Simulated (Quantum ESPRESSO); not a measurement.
# Monolayer ZrS3: surface electronic structure, part 4 of 5

How far below the vacuum do the levels of monolayer ZrS3 lie, and where along the normal do they sit?

Quantum ESPRESSO 7.5; DFT, PBEsol, plane waves, ultrasoft GBRV pseudopotentials, scalar-relativistic.

So far. Step 2 (The crystal that the slab is cut from): At this level the gap is 1.05 eV on the k-mesh of the self-consistent run, which can miss the band edges.

## 6. Projected DOS and spectra

projwfc.x splits the states by atom and shell, which the spectra need, since each shell has its own cross section.

File projwfc.in:

```
&projwfc
  prefix = 'pes'
  outdir = './tmp'
  filpdos = 'pes'
  ngauss = 0
  degauss = 0.00882
  DeltaE = 0.05
  Emin = -29.52
  Emax = 12.48
/
```

Command:

```console
> OMP_NUM_THREADS=1 mpirun -n 8 projwfc.x -in projwfc.in > projwfc.out
```

The log of the run:

```text
[banner, memory and clock lines left out]
Program PROJWFC v.7.5 starts

          URL

     ./tmp/pes.save/

     IMPORTANT: XC functional enforced from input :
     Exchange-correlation= PBESOL
                           (   1   4  10   8   0   0   0)
     Any further DFT definition will be discarded
     Please, verify this is what you really want

     negative rho (up, down):  1.273E-01 0.000E+00

     Gaussian broadening (read from input): ngauss,degauss=   0    0.008820

     Calling projwave ....
     one sub-group per band group will be used

     linear algebra parallelized on   4 procs

  Problem Sizes
  natomwfc =           50
  nx       =           25
  nbnd     =           38
  nkstot   =           20
  npwx     =         1388
  nkb      =          144

     Atomic states used for projection
     (read from pseudopotential files):

     state #   1: atom   1 (S  ), wfc  1 (l=0 m= 1)
     state #   2: atom   1 (S  ), wfc  2 (l=1 m= 1)
     state #   3: atom   1 (S  ), wfc  2 (l=1 m= 2)
     state #   4: atom   1 (S  ), wfc  2 (l=1 m= 3)
     state #   5: atom   2 (S  ), wfc  1 (l=0 m= 1)
     state #   6: atom   2 (S  ), wfc  2 (l=1 m= 1)
     state #   7: atom   2 (S  ), wfc  2 (l=1 m= 2)
     state #   8: atom   2 (S  ), wfc  2 (l=1 m= 3)
     state #   9: atom   3 (Zr ), wfc  1 (l=0 m= 1)
     state #  10: atom   3 (Zr ), wfc  2 (l=1 m= 1)
     state #  11: atom   3 (Zr ), wfc  2 (l=1 m= 2)
     state #  12: atom   3 (Zr ), wfc  2 (l=1 m= 3)
     state #  13: atom   3 (Zr ), wfc  3 (l=2 m= 1)
     state #  14: atom   3 (Zr ), wfc  3 (l=2 m= 2)
     state #  15: atom   3 (Zr ), wfc  3 (l=2 m= 3)
     state #  16: atom   3 (Zr ), wfc  3 (l=2 m= 4)
     state #  17: atom   3 (Zr ), wfc  3 (l=2 m= 5)
     state #  18: atom   3 (Zr ), wfc  4 (l=0 m= 1)
     state #  19: atom   3 (Zr ), wfc  5 (l=1 m= 1)
     state #  20: atom   3 (Zr ), wfc  5 (l=1 m= 2)
     state #  21: atom   3 (Zr ), wfc  5 (l=1 m= 3)
     state #  22: atom   4 (S  ), wfc  1 (l=0 m= 1)
     state #  23: atom   4 (S  ), wfc  2 (l=1 m= 1)
     state #  24: atom   4 (S  ), wfc  2 (l=1 m= 2)
     state #  25: atom   4 (S  ), wfc  2 (l=1 m= 3)
     state #  26: atom   5 (S  ), wfc  1 (l=0 m= 1)
     state #  27: atom   5 (S  ), wfc  2 (l=1 m= 1)
     state #  28: atom   5 (S  ), wfc  2 (l=1 m= 2)
     state #  29: atom   5 (S  ), wfc  2 (l=1 m= 3)
     state #  30: atom   6 (Zr ), wfc  1 (l=0 m= 1)
     state #  31: atom   6 (Zr ), wfc  2 (l=1 m= 1)
     state #  32: atom   6 (Zr ), wfc  2 (l=1 m= 2)
     state #  33: atom   6 (Zr ), wfc  2 (l=1 m= 3)
     state #  34: atom   6 (Zr ), wfc  3 (l=2 m= 1)
     state #  35: atom   6 (Zr ), wfc  3 (l=2 m= 2)
     state #  36: atom   6 (Zr ), wfc  3 (l=2 m= 3)
     state #  37: atom   6 (Zr ), wfc  3 (l=2 m= 4)
     state #  38: atom   6 (Zr ), wfc  3 (l=2 m= 5)
     state #  39: atom   6 (Zr ), wfc  4 (l=0 m= 1)
     state #  40: atom   6 (Zr ), wfc  5 (l=1 m= 1)
     state #  41: atom   6 (Zr ), wfc  5 (l=1 m= 2)
     state #  42: atom   6 (Zr ), wfc  5 (l=1 m= 3)
     state #  43: atom   7 (S  ), wfc  1 (l=0 m= 1)
     state #  44: atom   7 (S  ), wfc  2 (l=1 m= 1)
     state #  45: atom   7 (S  ), wfc  2 (l=1 m= 2)
     state #  46: atom   7 (S  ), wfc  2 (l=1 m= 3)
     state #  47: atom   8 (S  ), wfc  1 (l=0 m= 1)
     state #  48: atom   8 (S  ), wfc  2 (l=1 m= 1)
     state #  49: atom   8 (S  ), wfc  2 (l=1 m= 2)
     state #  50: atom   8 (S  ), wfc  2 (l=1 m= 3)

 k =   0.0000000000  0.0000000000  0.0000000000
==== e(   1) =   -48.36971 eV ====
     psi = 0.490*[#   9]+0.482*[#  30]+0.005*[#  40]+0.005*[#  19]+0.003*[#  18]
          +0.003*[#  39]+0.001*[#   2]+0.001*[#   6]+0.001*[#  44]+0.001*[#  48]

    |psi|^2 = 1.000
==== e(   2) =   -48.36531 eV ====
     psi = 0.481*[#  30]+0.473*[#   9]+0.009*[#  19]+0.009*[#  40]+0.005*[#  23]
          +0.005*[#  27]+0.002*[#   2]+0.002*[#   6]+0.002*[#  18]+0.002*[#  44]
          +0.002*[#  48]+0.002*[#  39]
    |psi|^2 = 1.000
==== e(   3) =   -26.62811 eV ====
     psi = 0.483*[#  10]+0.483*[#  31]+0.003*[#  19]+0.003*[#  40]+0.003*[#  22]
          +0.003*[#  26]+0.003*[#  23]+0.003*[#  27]+0.002*[#   1]+0.002*[#   5]
          +0.002*[#  43]+0.002*[#  47]+0.001*[#   3]+0.001*[#   7]+0.001*[#  45]
          +0.001*[#  49]
    |psi|^2 = 1.000
==== e(   4) =   -26.57073 eV ====
     psi = 0.489*[#  31]+0.489*[#  10]+0.002*[#   1]+0.002*[#   5]+0.002*[#  43]
          +0.002*[#  47]+0.001*[#  23]+0.001*[#  27]+0.001*[#  18]+0.001*[#  39]
          +0.001*[#   3]+0.001*[#   7]
    |psi|^2 = 1.000
==== e(   5) =   -26.44514 eV ====
     psi = 0.483*[#  12]+0.482*[#  33]+0.010*[#  21]+0.010*[#  42]+0.004*[#  25]
          +0.004*[#  29]+0.002*[#   4]+0.002*[#   8]+0.002*[#  46]+0.002*[#  50]

    |psi|^2 = 1.000
==== e(   6) =   -26.43117 eV ====
     psi = 0.490*[#  33]+0.488*[#  12]+0.007*[#  21]+0.007*[#  42]+0.002*[#   4]
          +0.002*[#   8]+0.002*[#  46]+0.002*[#  50]
    |psi|^2 = 1.000
==== e(   7) =   -26.38741 eV ====
     psi = 0.484*[#  11]+0.483*[#  32]+0.012*[#  24]+0.012*[#  28]+0.001*[#   2]
          +0.001*[#   6]+0.001*[#  44]+0.001*[#  48]
    |psi|^2 = 1.000
==== e(   8) =   -26.35010 eV ====
     psi = 0.490*[#  32]+0.489*[#  11]+0.004*[#  24]+0.004*[#  28]+0.002*[#  20]
          +0.002*[#  41]+0.001*[#   2]+0.001*[#   6]+0.001*[#  44]+0.001*[#  48]

    |psi|^2 = 1.000
==== e(   9) =   -14.95534 eV ====
     psi = 0.160*[#  43]+0.160*[#  47]+0.159*[#   1]+0.159*[#   5]+0.108*[#  39]
          +0.107*[#  18]+0.017*[#  22]+0.017*[#  26]+0.015*[#   3]+0.015*[#   7]
          +0.015*[#  45]+0.015*[#  49]+0.013*[#  40]+0.012*[#  19]+0.004*[#  16]
          +0.004*[#  37]+0.003*[#   9]+0.003*[#  30]+0.003*[#  10]+0.003*[#  31]

    |psi|^2 = 0.995
==== e(  10) =   -14.83225 eV ====
     psi = 0.161*[#   1]+0.162*[#   5]+0.161*[#  43]+0.161*[#  47]+0.081*[#  19]
          +0.081*[#  40]+0.041*[#  18]+0.041*[#  39]+0.018*[#   3]+0.018*[#   7]
          +0.018*[#  45]+0.018*[#  49]+0.006*[#  10]+0.006*[#  16]+0.006*[#  31]
          +0.006*[#  37]+0.004*[#   9]+0.004*[#  30]+0.002*[#  23]+0.002*[#  27]

    |psi|^2 = 0.994
==== e(  11) =   -12.53593 eV ====
     psi = 0.262*[#  22]+0.262*[#  26]+0.116*[#  19]+0.116*[#  40]+0.067*[#  18]
          +0.067*[#  39]+0.014*[#   1]+0.014*[#   5]+0.014*[#  43]+0.014*[#  47]
          +0.010*[#  10]+0.010*[#  31]+0.004*[#  16]+0.004*[#  37]+0.004*[#   9]
          +0.004*[#  30]+0.003*[#   3]+0.003*[#   7]+0.003*[#  45]+0.003*[#  49]

    |psi|^2 = 0.998
==== e(  12) =   -11.38039 eV ====
     psi = 0.395*[#  22]+0.395*[#  26]+0.063*[#  16]+0.063*[#  37]+0.022*[#  13]
[...]
+0.002*[#  45]+0.002*[#  49]
    |psi|^2 = 0.999
==== e(  13) =    -9.98052 eV ====
[...]
+0.159*[#  17]
[...]
+0.003*[#   3]+0.003*[#   7]+0.003*[#  45]+0.003*[#  49]
[...]
+0.001*[#  12]+0.001*[#  33]
[...]
+0.001*[#  47]+0.001*[#  49]
[...]
+0.005*[#  22]+0.005*[#  26]+0.003*[#  18]+0.003*[#  39]
[...]
+0.094*[#  50]
[...]
+0.005*[#  47]
[...]
+0.002*[#   2]+0.001*[#   6]+0.001*[#  44]+0.001*[#  48]
[...]
+0.080*[#  46]
[...]
+0.002*[#  40]
[...]
k =   0.0000000000  0.1758816051  0.0000000000
[...]
+0.001*[#   2]+0.001*[#   6]+0.001*[#  44]+0.001*[#  48]
[...]
+0.002*[#  43]+0.002*[#  47]
[...]
+0.001*[#  49]
[...]
+0.002*[#  46]+0.002*[#  50]+0.001*[#  23]+0.001*[#  27]
[...]
psi = 0.484*[#  11]+0.483*[#  32]+0.012*[#  24]+0.012*[#  28]
[...]
+0.003*[#  41]
[...]
+0.002*[#  33]
[...]
+0.001*[#  33]
[...]
+0.003*[#   3]+0.003*[#   7]+0.003*[#  45]+0.003*[#  49]
[...]
+0.002*[#   3]+0.002*[#   7]+0.002*[#  45]+0.002*[#  49]
[...]
+0.001*[#  32]
[...]
+0.001*[#  32]
[...]
+0.002*[#  44]+0.002*[#  48]+0.002*[#  16]+0.002*[#  37]
[...]
+0.002*[#   6]+0.002*[#  44]+0.002*[#   2]+0.002*[#  48]
[...]
+0.001*[#  12]+0.001*[#  33]
[...]
+0.001*[#  16]+0.001*[#  37]+0.001*[#  22]+0.001*[#  26]
[...]
+0.001*[#   7]+0.001*[#  13]+0.001*[#  34]
[...]
+0.002*[#  19]+0.002*[#  40]+0.002*[#  43]+0.002*[#  47]
[...]
+0.004*[#  45]+0.004*[#  49]+0.002*[#  12]+0.002*[#  33]
[...]
+0.013*[#  24]+0.013*[#  28]
[...]
+0.002*[#  43]+0.002*[#  47]
[...]
+0.002*[#  38]+0.003*[#  45]
[...]
+0.001*[#  47]+0.001*[#  18]+0.001*[#  39]
[...]
+0.002*[#   5]+0.002*[#  43]
[...]
+0.002*[#  43]+0.002*[#  47]
[...]
+0.003*[#  49]+0.001*[#   4]+0.001*[#  50]
[...]
k =   0.0000000000  0.3517632103  0.0000000000
[...]
+0.002*[#  49]+0.001*[#  12]+0.001*[#  33]
[...]
+0.003*[#  50]+0.002*[#   8]+0.002*[#  46]
[...]
+0.014*[#  48]+0.001*[#  11]+0.001*[#  32]
[...]
+0.001*[#   1]+0.001*[#   5]+0.001*[#  25]
[...]
+0.012*[#  48]+0.001*[#  17]+0.001*[#  38]
[...]
k =   0.0000000000  0.5276448154  0.0000000000
[...]
+0.004*[#  37]+0.003*[#  18]+0.003*[#  39]
[...]
+0.001*[#  40]+0.001*[#  15]+0.001*[#  36]
[...]
+0.001*[#   5]+0.001*[#  43]+0.001*[#  47]
[...]
+0.001*[#   5]+0.001*[#  43]+0.001*[#  47]
[...]
+0.003*[#   7]+0.003*[#  45]+0.003*[#  49]
[...]
k =   0.0000000000 -0.7035264206  0.0000000000
[...]
k =   0.1666666667  0.0000000000  0.0000000000
[...]
k =   0.1666666667  0.1758816051  0.0000000000
[...]
[... cut ...]
]+0.003*[#  39]+0.002*[#  16]+0.002*[#  37]
[...]
+0.001*[#  49]
[...]
+0.002*[#  40]
[...]
k =   0.3333333333 -0.7035264206  0.0000000000
[...]
+0.003*[#  33]+0.002*[#  24]
[...]
+0.003*[#  12]+0.002*[#  28]
[...]
+0.003*[#   8]+0.003*[#  23]+0.002*[#  42]+0.001*[#  20]
[...]
+0.003*[#  50]+0.003*[#  27]+0.002*[#  21]+0.001*[#  41]
[...]
+0.001*[#  29]+0.001*[#  13]
[...]
+0.001*[#  25]+0.001*[#  34]
[...]
+0.001*[#  26]
[...]
+0.001*[#  42]
[...]
+0.005*[#  27]+0.002*[#  40]+0.001*[#  15]+0.001*[#  21]
[...]
+0.005*[#  23]+0.002*[#  19]+0.001*[#  36]+0.001*[#  42]
[...]
+0.002*[#  12]+0.001*[#  32]+0.001*[#  39]
[...]
+0.002*[#  33]+0.001*[#  11]+0.001*[#  18]
[...]
+0.001*[#  20]+0.001*[#  10]
[...]
+0.001*[#  41]+0.001*[#  31]
[...]
+0.002*[#  10]+0.001*[#  22]
[...]
+0.002*[#  31]+0.001*[#  26]
[...]
+0.002*[#  43]+0.002*[#  47]+0.002*[#  38]
[...]
+0.002*[#   1]+0.002*[#   5]+0.002*[#  17]
[...]
+0.004*[#  38]+0.004*[#  42]+0.004*[#  22]+0.003*[#  11]
[...]
+0.004*[#  17]+0.004*[#  21]+0.004*[#  26]+0.003*[#  32]
[...]
+0.001*[#  21]
[...]
+0.001*[#  42]
[...]
+0.001*[#  27]
[...]
+0.001*[#  23]
[...]
+0.005*[#   5]+0.002*[#  27]+0.002*[#  15]
[...]
+0.005*[#  47]+0.002*[#  23]+0.002*[#  36]
[...]
psi = 0.564*[#  34]+0.296*[#  37]+0.033*[#  25]+0.025*[#  39]+0.016*[#  35]
[...]
+0.002*[#  40]+0.002*[#   2]+0.002*[#   6]
    |psi|^2 = 0.980
==== e(  36) =     3.67257 eV ====
     psi = 0.564*[#  13]+0.296*[#  16]+0.033*[#  29]+0.025*[#  18]+0.016*[#  14]
[...]
+0.002*[#  38]+0.002*[#  44]+0.002*[#  48]
    |psi|^2 = 0.980
==== e(  37) =     4.37352 eV ====
     psi = 0.205*[#  35]+0.167*[#  17]+0.115*[#  37]+0.067*[#  15]+0.046*[#   7]
[...]
+0.011*[#  21]+0.006*[#  26]+0.004*[#  41]+0.002*[#  34]
    |psi|^2 = 0.927
==== e(  38) =     4.37357 eV ====
     psi = 0.204*[#  14]+0.168*[#  38]+0.115*[#  16]+0.067*[#  36]+0.046*[#  45]
[...]
+0.011*[#  42]+0.006*[#  22]+0.004*[#  20]+0.002*[#  13]
    |psi|^2 = 0.927

 k =  -0.5000000000  0.0000000000  0.0000000000
==== e(   1) =   -48.36738 eV ====
     psi = 0.959*[#   9]+0.012*[#  41]+0.007*[#  24]+0.006*[#  27]+0.003*[#   2]
          +0.003*[#   6]+0.002*[#   3]+0.002*[#   7]+0.002*[#  30]+0.002*[#  16]

    |psi|^2 = 1.000
==== e(   2) =   -48.36735 eV ====
     psi = 0.959*[#  30]+0.012*[#  20]+0.007*[#  28]+0.006*[#  23]+0.003*[#  44]
          +0.003*[#  48]+0.002*[#   9]+0.002*[#  49]+0.002*[#  37]+0.002*[#  45]

    |psi|^2 = 1.000
==== e(   3) =   -26.60331 eV ====
     psi = 0.546*[#  10]+0.398*[#  31]+0.013*[#  32]+0.009*[#  11]+0.003*[#  41]
          +0.003*[#  26]+0.002*[#  20]+0.002*[#   1]+0.002*[#   5]+0.002*[#  27]
          +0.002*[#   7]+0.002*[#  22]+0.001*[#   3]+0.002*[#  43]+0.002*[#  47]
          +0.001*[#  23]+0.001*[#  24]+0.001*[#  45]+0.001*[#  28]+0.001*[#  49]

    |psi|^2 = 1.000
==== e(   4) =   -26.60321 eV ====
     psi = 0.546*[#  31]+0.399*[#  10]+0.013*[#  11]+0.009*[#  32]+0.003*[#  20]
          +0.003*[#  22]+0.002*[#  41]+0.002*[#  43]+0.002*[#  47]+0.002*[#  23]
          +0.002*[#  26]+0.002*[#  49]+0.002*[#   1]+0.002*[#   5]+0.001*[#  27]
          +0.001*[#  28]+0.001*[#  45]+0.001*[#   3]+0.001*[#   7]+0.001*[#  24]

    |psi|^2 = 1.000
==== e(   5) =   -26.43783 eV ====
     psi = 0.930*[#  12]+0.041*[#  33]+0.017*[#  21]+0.004*[#
```

It took 1.4 s on 8 MPI ranks of Arm Neoverse V2, shared host; 10 s of CPU time.

Numbers from this step:

```yaml
zero_of_energy: valence-band maximum
gap_from_the_dos_mesh: 0.918 eV
share_of_occupied_states_in_no_projected_shell: 0.0051 of the occupied states in the window
```

The DOS has structure finer than the step of the table below, so its rows give means over 1 eV, whole bins alone (the curve runs from -28.6 to 3.31 eV). Peaks (eV: height): total -26.6: 28.9, -14.6: 8.81, -4.1: 10.8, -1.0: 10.8; S 3p -4.1: 8.03, -3.7: 6.21, -1.6: 5.35, -1.0: 8.32; S 3s -14.6: 5.86, -11.6: 3.93, -10.7: 3.96, -10.2: 3.74; Zr 4d -0.9: 1.98, 1.5: 1.73, 1.9: 1.84, 2.6: 2.31; Zr 5p -14.6: 1.16, -11.7: 0.855, -4.1: 0.699, -1.0: 0.243.

The DOS by E, zero at the valence-band maximum; means over each step; values in states/eV/cell:

```tsv
E (eV)	total	S 3p	S 3s	Zr 4d	Zr 5p	Zr 5s	Zr 4p
-28	0	0	0	0	0	0	0
-27	7.19	0.131	0.0490	0.00702	0.0384	0.00905	6.96
-26	4.81	0.0731	0.0159	0.00291	0.0288	0.00295	4.69
-25	0	0	0	0	0	0	0
-24	0	0	0	0	0	0	0
-23	0	0	0	0	0	0	0
-22	0	0	0	0	0	0	0
-21	0	0	0	0	0	0	0
-20	0	0	0	0	0	0	0
-19	0	0	0	0	0	0	0
-18	0	0	0	0	0	0	0
-17	0	0	0	0	0	0	0
-16	0	0	0	0	0	0	0
-15	3.02	0.306	1.99	0.116	0.385	0.207	0
-14	0.982	0.119	0.657	0.0660	0.119	0.0171	0
-13	0.208	0.00375	0.121	0.00471	0.0529	0.0252	0
-12	3.15	0.0390	2.08	0.235	0.662	0.131	0
-11	2.55	0.218	1.97	0.229	0.124	0.00718	0
-10	2.09	0.142	1.74	0.138	0.0634	5.0e-4	0
-9	2.7e-4	1.1e-5	2.4e-4	2.1e-5	0	0	0
-8	0	0	0	0	0	0	0
-7	0	0	0	0	0	0	0
-6	0.635	0.521	0.0345	0.0379	0.0255	0.0101	0
-5	3.92	2.96	0.192	0.365	0.104	0.269	0
-4	7.63	5.58	0.335	1.13	0.372	0.132	0
-3	5.47	4.07	0.164	0.998	0.154	0.0294	0
-2	5.46	4.19	0.0712	0.940	0.173	0.0387	0
-1	7.43	5.81	0.0833	1.25	0.174	0.0618	0
0	1.45	1.16	0.0125	0.235	0.0210	0.00525	0
1	0.936	0.420	0.0425	0.407	0.00402	0.0164	0
2	2.80	1.34	0.0908	1.19	0.0143	0.0130	0
```

Simulated valence spectra by photon energy, shown to 13 eV, since a deeper line would dwarf them at some energies; the 100 % can be that line's tail at the edge; this run's widths, added to any smearing of the DOS itself: Gaussian 0.35 eV, Lorentzian 0.2 eV plus 0.03 an eV of depth. The intensity by binding energy, zero at the valence-band maximum; values in % of the maximum within 13 eV:

```tsv
binding energy (eV)	21.2 eV	100 eV	1486.7 eV	9251.7 eV
-1.0	2.13	2.28	2.50	0.952
-0.5	4.11	4.34	4.38	1.38
0.0	17.3	18.2	16.6	3.87
0.5	69.5	72.7	65.0	14.8
1.0	97.6	97.3	91.2	20.9
1.5	76.1	72.5	72.5	17.1
2.0	66.2	62.9	63.0	15.0
2.5	59.7	58.7	59.4	16.0
3.0	70.8	69.9	70.8	20.5
3.5	82.2	87.0	85.3	27.7
4.0	85.1	95.3	91.7	31.7
4.5	54.7	63.6	61.9	24.9
5.0	42.4	55.6	51.6	23.8
5.5	23.6	33.5	30.0	13.6
6.0	9.14	13.4	12.4	5.85
6.5	3.16	4.65	5.51	3.28
7.0	1.79	2.92	4.31	3.06
7.5	1.22	2.42	4.28	3.43
8.0	0.910	2.41	4.93	4.30
8.5	0.710	2.91	6.58	6.11
9.0	0.574	4.58	11.0	10.6
9.5	0.476	12.0	29.1	29.0
10.0	-	34.1	81.9	82.4
10.5	-	41.0	98.8	98.9
11.0	-	32.0	84.6	84.9
11.5	-	26.7	93.2	95.3
12.0	-	21.6	78.2	81.8
12.5	-	12.8	44.9	47.9
```

Maxima picked by a test of local sharpness, so broad peaks and shoulders can be missing; peaks within 0.45 eV of a curve's cut are left out. Valence peaks, by row:

```tsv
photon energy (eV)	binding energy (eV)	height (% of the maximum within 13 eV)	main shell	its share (%)
21.2	3.961	85.58	S 3p	57.8
21.2	0.9106	100	S 3p	54.39
100	26.56	33.13	Zr 4p	92.59
100	14.61	44.31	S 3s	84.6
100	11.56	26.97	S 3s	92.11
100	10.61	41.26	S 3s	87.58
100	3.961	95.89	S 3p	92.19
100	0.9106	100	S 3p	95.71
1487	26.56	649.7	Zr 4p	99.5
1487	14.61	102.4	S 3s	89.39
1487	11.61	96.08	S 3s	90.11
1487	10.66	100	S 3s	91.72
1487	3.961	92.23	S 3p	56.98
1487	0.9106	93.02	S 3p	62.46
9252	26.56	596.6	Zr 4p	99.59
9252	14.61	104.7	S 3s	92.51
9252	11.61	98.73	S 3s	95.28
9252	10.61	100	S 3s	97.52
9252	4.911	24.37	S 3s	40.63
9252	3.911	31.88	S 3s	46.82
9252	0.9106	21.25	S 3p	47.33
```

The intensity has structure finer than the step of the table below, so its rows give means over 1 eV, whole bins alone (the curve runs from -28.6 to 1.41 eV). Peaks (eV: height): S K-beta -3.9: 95.3, -1.0: 100.0; S K-beta, E along x -14.6: 14.6, -3.9: 83.9; S K-beta, E along y -3.7: 106, -1.7: 117; S K-beta, E along z -3.1: 102, -0.9: 153; S L2,3 -14.6: 99.3, -11.6: 90.8, -10.7: 92.0, -3.7: 14.4.

Shapes are the site's partial DOS without matrix elements, which overweights lines from ligand s bands. The intensity by emission energy less the core level's binding energy, zero at the valence-band maximum; means over each step; values in % of the unpolarised maximum:

```tsv
emission energy less the core level's binding energy (eV)	S K-beta	S K-beta, E along x	S K-beta, E along y	S K-beta, E along z	S L2,3	Zr L-beta2
-28	0.503	0.449	0.552	0.508	0.306	0.519
-27	1.44	1.25	1.64	1.43	1.25	0.699
-26	1.32	1.23	1.51	1.21	0.978	0.724
-25	0.482	0.474	0.529	0.443	0.312	0.641
-24	0.283	0.296	0.291	0.261	0.247	0.641
-23	0.234	0.262	0.228	0.214	0.262	0.696
-22	0.228	0.271	0.211	0.203	0.308	0.787
-21	0.242	0.305	0.213	0.208	0.385	0.915
-20	0.271	0.365	0.225	0.223	0.509	1.09
-19	0.319	0.467	0.245	0.245	0.719	1.36
-18	0.401	0.656	0.274	0.275	1.12	1.79
-17	0.573	1.09	0.312	0.316	2.10	2.59
-16	1.14	2.68	0.368	0.382	6.36	4.47
-15	3.82	10.4	0.471	0.527	57.7	8.51
-14	3.20	8.49	0.546	0.572	37.4	9.72
-13	1.49	3.05	0.700	0.702	16.9	10.7
-12	1.91	3.73	1.03	0.970	68.3	17.6
-11	3.86	9.09	1.19	1.30	78.2	20.5
-10	3.78	8.43	1.40	1.51	66.5	16.1
-9	2.37	3.58	1.78	1.77	7.76	10.5
-8	3.03	3.80	2.69	2.60	2.29	9.70
-7	5.79	7.83	4.87	4.67	1.35	13.5
-6	20.4	33.9	14.0	13.3	2.67	26.0
-5	56.2	69.3	54.1	45.2	8.03	54.1
-4	89.4	79.9	96.3	91.9	12.6	88.8
-3	82.1	62.5	85.3	98.4	7.57	98.7
-2	81.5	54.1	103	87.0	3.35	98.0
-1	93.3	40.6	104	135	3.62	93.7
0	36.1	13.7	46.4	48.2	0.874	52.0
```

(Part 4 of 5 ends here.)

[Logs are printed without paths, hosts, clocks, repeated set-up lines and the standing remarks that a program may print on its own settings, such as how far it seeks lower states.]

[Hosts, paths, dates, database ids (printed as entryN), source tags and the programs' standing remarks are cut or masked in the printed files.]

[Maps of the electrostatic potential energy from the unnamed code leave out the sawtooth potential of an applied field or a dipole correction, so their vacuum need not be flat; work functions include it.]
